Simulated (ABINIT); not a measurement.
# A GW chain in ABINIT: AgBr (Bromargyrite), part 3 of 3

How does a plane-wave GW calculation on AgBr (Bromargyrite) run from the first input to the gap?

ABINIT 10.8.3; PBE and many-body steps on it, plane waves. Known limits of the many-body steps: not at the basis limit; d shell near the gap, gap tends to lie low; no spin-orbit coupling; coarse k mesh.

So far. Step 4 (Empty states on the mesh, 4×4×4 mesh, 99 bands): On this mesh the gap is 0.676 eV. Step 5 (Screening, 4×4×4 mesh, 91 bands, screening to 136.1 eV): Local fields lower ε∞ by 7 %. On a Γ-centred mesh this coarse the value itself is usually too large, while a short band sum pulls it down.

### 6. Self-energy, 4×4×4 mesh, 91 bands, screening to 136.1 eV

The self-energy is evaluated for the states that the input lists, and the levels follow from it, in one-shot runs by the linearised quasiparticle equation.

This step: G0W0 on PBE, plane waves, norm-conserving pseudopotentials.

run.abi

```
acell 3*1.0 Angstrom
rprim 
  0.000000000000 2.887250000000 2.887250000000
  2.887250000000 0.000000000000 2.887250000000
  2.887250000000 2.887250000000 0.000000000000
ntypat 2
znucl 47 35
natom 2
typat 1 2
xred 
  0.000000000000 0.000000000000 0.000000000000
  0.500000000000 0.500000000000 0.500000000000
pp_dirpath "pseudos"
pseudos "Ag.upf, Br.upf"
ecut 37
ngkpt 4 4 4
nshiftk 1
shiftk 0 0 0
kptopt 1
chksymbreak 0
istwfk *1
occopt 1
irdwfk 1
optdriver 4
nband 91
gwcalctyp 0
ecutsigx 37
symsigma 1
nkptgw 2
kptgw 
  0.5000000000 0.0000000000 0.0000000000
  0.0000000000 0.0000000000 0.0000000000
bdgw 
  12 15
  11 17
ecuteps 5
irdscr 1
ppmodel 1
indata_prefix "in"
outdata_prefix "out"
tmpdata_prefix "tmp"
```

Launch:

```
OMP_NUM_THREADS=1 mpirun -n 4 abinit run.abi > log
```

Numbers of over 12 decimals in the logs are rounded to 6 here.

What it wrote:

```text
.Version 10.8.3 of ABINIT. v10.8.2 released Aug 2026.

 Symmetries : space group Fm -3 m (#225); Bravais cF (face-center cubic)
[... echo of the input left out ...]
== DATASET  1 ==================================================================
-   mpi_nproc: 4, omp_nthreads: 1 (-1 if OMP is not activated)

--- !DatasetInfo
iteration_state: {dtset: 1, }
dimensions: {natom: 2, nkpt: 8, mband: 91, nsppol: 1, nspinor: 1, nspden: 1, mpw: 3512, }
cutoff_energies: {ecut:  37.0, pawecutdg:  -1.0, }
electrons: {nelect:   2.60000000E+01, charge:   0.00000000E+00, occopt:   1.00000000E+00, tsmear:   1.00000000E-02, }

 SIGMA: Calculation of the GW corrections

 Based on a program developped by R.W. Godby, V. Olevano, G. Onida, and L. Reining.
 Incorporated in ABINIT by V. Olevano, G.-M. Rignanese, and M. Torrent.
.Using double precision arithmetic ; gwpc =  8

[... cell and pseudopotentials left out ...]
--------------------------------------------------------------------------------

 ==== K-mesh for the wavefunctions ====
 Number of points in the irreducible wedge :     8
[... list of points left out ...]
 Together with 48 symmetry operations and time-reversal symmetry
 yields    64 points in the full Brillouin Zone.

 ==== Q-mesh for screening function ====
 Number of points in the irreducible wedge :     8
[... list of points left out ...]
 Together with 48 symmetry operations and time-reversal symmetry
 yields    64 points in the full Brillouin Zone.

 vcoul_init : cutoff-mode = AUXILIARY_FUNCTION
 q-points for optical limit:   1
     1)      0.000010    0.000020    0.000030
 setmesh: FFT mesh size selected  =    45x   45x   45
          total number of points  =        91125

 Number of electrons calculated from density =   26.0000; Expected =   26.0000
 average of density, n =  0.080038
 r_s =    1.4395
 omega_plasma =   27.2899 [eV]

 === KS Band Gaps ===
  >>>> For spin  1
   Minimum direct gap =   2.5442 [eV], located at k-point      :   0.0000  0.0000  0.0000
   Fundamental gap    =   0.6764 [eV], Top of valence bands at :   0.5000  0.0000  0.0000
                                       Bottom of conduction at :   0.0000  0.0000  0.0000
 SIGMA fundamental parameters:
 PLASMON POLE MODEL  1
 number of plane-waves for SigmaX                 3479
 number of plane-waves for SigmaC and W            169
 number of plane-waves for wavefunctions          3479
 number of bands                                    91
 number of independent spin polarizations            1
 number of spinorial components                      1
 number of k-points in IBZ                           8
 number of q-points in IBZ                           8
 number of symmetry operations                      48
 number of k-points in BZ                           64
 number of q-points in BZ                           64
 number of frequencies for dSigma/dE                 9
 frequency step for dSigma/dE [eV]                0.25
 number of omega for Sigma on real axis              0
 max omega for Sigma on real axis  [eV]           0.00
 zcut for avoiding poles [eV]                     0.10

 EPSILON^-1 parameters (SCR file):
 dimension of the eps^-1 matrix on file            169
 dimension of the eps^-1 matrix used               169
 number of plane-waves for wavefunctions          3479
 number of bands                                    91
 number of q-points in IBZ                           8
 number of frequencies                               2
 number of real frequencies                          1
 number of imag frequencies                          1

 matrix elements of self-energy operator (all in [eV])

 Perturbative Calculation

--- !SelfEnergy_ee
iteration_state: {dtset: 1, }
kpoint     : [   0.500,    0.000,    0.000, ]
spin       : 1
KS_gap     :    3.789
QP_gap     :    4.517
Delta_QP_KS:    0.728
data: !SigmaeeData |
     Band     E0 <VxcDFT>   SigX SigC(E0)      Z dSigC/dE  Sig(E)    E-E0       E
       12   4.662 -19.756 -24.013   3.549   0.798  -0.253 -20.321  -0.565   4.097
       13   4.662 -19.756 -24.013   3.549   0.798  -0.253 -20.321  -0.565   4.097
       14   8.451  -8.729  -4.696  -3.837   0.832  -0.202  -8.566   0.163   8.614
       15  11.151 -13.263  -7.266  -4.893   0.798  -0.253 -12.382   0.882  12.033

--- !SelfEnergy_ee
iteration_state: {dtset: 1, }
kpoint     : [   0.000,    0.000,    0.000, ]
spin       : 1
KS_gap     :    2.544
QP_gap     :    3.645
Delta_QP_KS:    1.101
data: !SigmaeeData |
     Band     E0 <VxcDFT>   SigX SigC(E0)      Z dSigC/dE  Sig(E)    E-E0       E
       11   2.794 -13.189 -16.662   2.531   0.797  -0.254 -13.940  -0.751   2.043
       12   2.794 -13.189 -16.662   2.531   0.797  -0.254 -13.940  -0.751   2.043
       13   2.794 -13.189 -16.662   2.531   0.797  -0.254 -13.940  -0.751   2.043
       14   5.338 -10.519  -6.429  -3.666   0.826  -0.211 -10.169   0.350   5.688
       15  14.594 -11.297  -6.448  -4.234   0.817  -0.224 -10.794   0.503  15.097
       16  14.594 -11.297  -6.448  -4.234   0.817  -0.224 -10.794   0.503  15.097
       17  14.594 -11.297  -6.448  -4.234   0.817  -0.224 -10.794   0.503  15.097

== END DATASET(S) ==============================================================
================================================================================

 -outvars: echo values of variables after computation  --------
           etotal      0.0000000000E+00
            nband          91
             nkpt           8
          spgroup         225
 [... the other variables as echoed above ...]

 Calculation completed.
```

Elapsed: 7.3 s, on 4 MPI ranks of Arm Neoverse V1, shared host; peak memory 0.81 GiB; 29 s of CPU time.

This step gave:

* G0W0 gap on the points computed: 1.591 eV
* starting gap on the mesh: 0.6764 eV
* k of the valence top: 0.5, 0, 0
* k of the conduction bottom: 0, 0, 0
* Z at the valence top: 0.798
* Z at the conduction bottom: 0.826
* least direct G0W0 gap on the computed points: 3.645 eV

The gap on the mesh goes from 0.68 eV to 1.59 eV, a correction of +0.91 eV.

Limits: finite bands, cutoff and mesh; d shell near the gap, gap tends to lie low; no spin-orbit coupling; coarse k mesh. v1 is the top filled band, c1 the lowest empty one. The levels before and after the correction (eV, zero at the valence-band top of each column):

```
           conduction bottom  valence top
Kohn-Sham               0.68         0.00
     G0W0               1.59         0.00
```

```
                     level  energy (eV)
Kohn-Sham  (0.5 0 0) v2-v1        0.000
Kohn-Sham     (0.5 0 0) c1        3.789
Kohn-Sham     (0.5 0 0) c2        6.489
Kohn-Sham          Γ v3-v1       -1.868
Kohn-Sham             Γ c1        0.676
Kohn-Sham          Γ c2-c4        9.932
     G0W0  (0.5 0 0) v2-v1        0.000
     G0W0     (0.5 0 0) c1        4.517
     G0W0     (0.5 0 0) c2        7.936
     G0W0          Γ v3-v1       -2.054
     G0W0             Γ c1        1.591
     G0W0          Γ c2-c4       11.000
```

### 7. Where the time went

Times are wall times on 4 MPI ranks of Arm Neoverse V1, shared host, good to a factor of about two.

```
                          step   time  share  memory (GiB)
                  ground state   12 s    9 %          0.32
bands along the symmetry lines   18 s   14 %          0.31
      empty states on the mesh   68 s   52 %           2.8
                     screening   25 s   19 %          0.83
                   self-energy  7.3 s    6 %          0.81
```

### 8. What came out

```
PBE gap              : 0.68 eV, indirect
G0W0 gap on the mesh : 1.59 eV
GW settings          : 4×4×4 mesh, 91 bands, screening to 136.1 eV, Godby-Needs plasmon pole
known limits         : not at the basis limit; d shell near the gap, gap tends to lie low; no spin-orbit coupling; coarse k mesh
```

G0W0 moves the gap on the mesh from 0.68 eV to 1.59 eV (+0.91 eV), with Z of 0.80 and 0.83 at the edges. Local fields lower the RPA ε∞ on this mesh from 7.27 to 6.73; a Γ-centred mesh this coarse tends to raise both, most where the direct gap is narrow, while a short band sum lowers them. Only 2 of the mesh's irreducible points were corrected, so a valley elsewhere could overtake. The dearest step here is «empty states on the mesh». Bands and cutoff are finite, so the gap is not at the basis limit. The miss can reach some tenths of an eV and take either sign; the mesh is an error of its own. In the G0W0 run levels were corrected at 2 k points alone, so a gap called «on the mesh» is the least over those, and an edge elsewhere would be missed. The 4×4×4 mesh is coarse for this cell, which bears on the long-range parts of exchange and screening. A d shell, filled or nearly so, lies near the gap. One-shot GW converges very slowly in bands there, not always from below, and on a semilocal start the gap tends to come out low; starts rich in exact exchange can overshoot instead. The many-body steps are scalar-relativistic: spin-orbit coupling is not in them.

[Paths, hosts, dates, memory and timing lines, banners, echoed tables and standing remarks are left out of the program output.]

[Logs are printed without paths, hosts, clocks, repeated set-up lines and the standing remarks that a program may print on its own settings, such as how far it seeks lower states.]

[Runs of the session that timed out or met a known fault of the program may be left out.]

[Hosts, paths, dates, database ids (printed as entryN), source tags and the programs' standing remarks are cut or masked in the printed files.]

[G0W0 gaps are taken among the corrected bands and points alone; a level outside them can change the order at an edge.]

[Where the unnamed code stands beside ABINIT at settings called matched, ABINIT's density can come from a denser mesh and the files from another edition; pairs whose starting gaps differed by over 0.03 eV were left out, so agreement reads better than it is.]
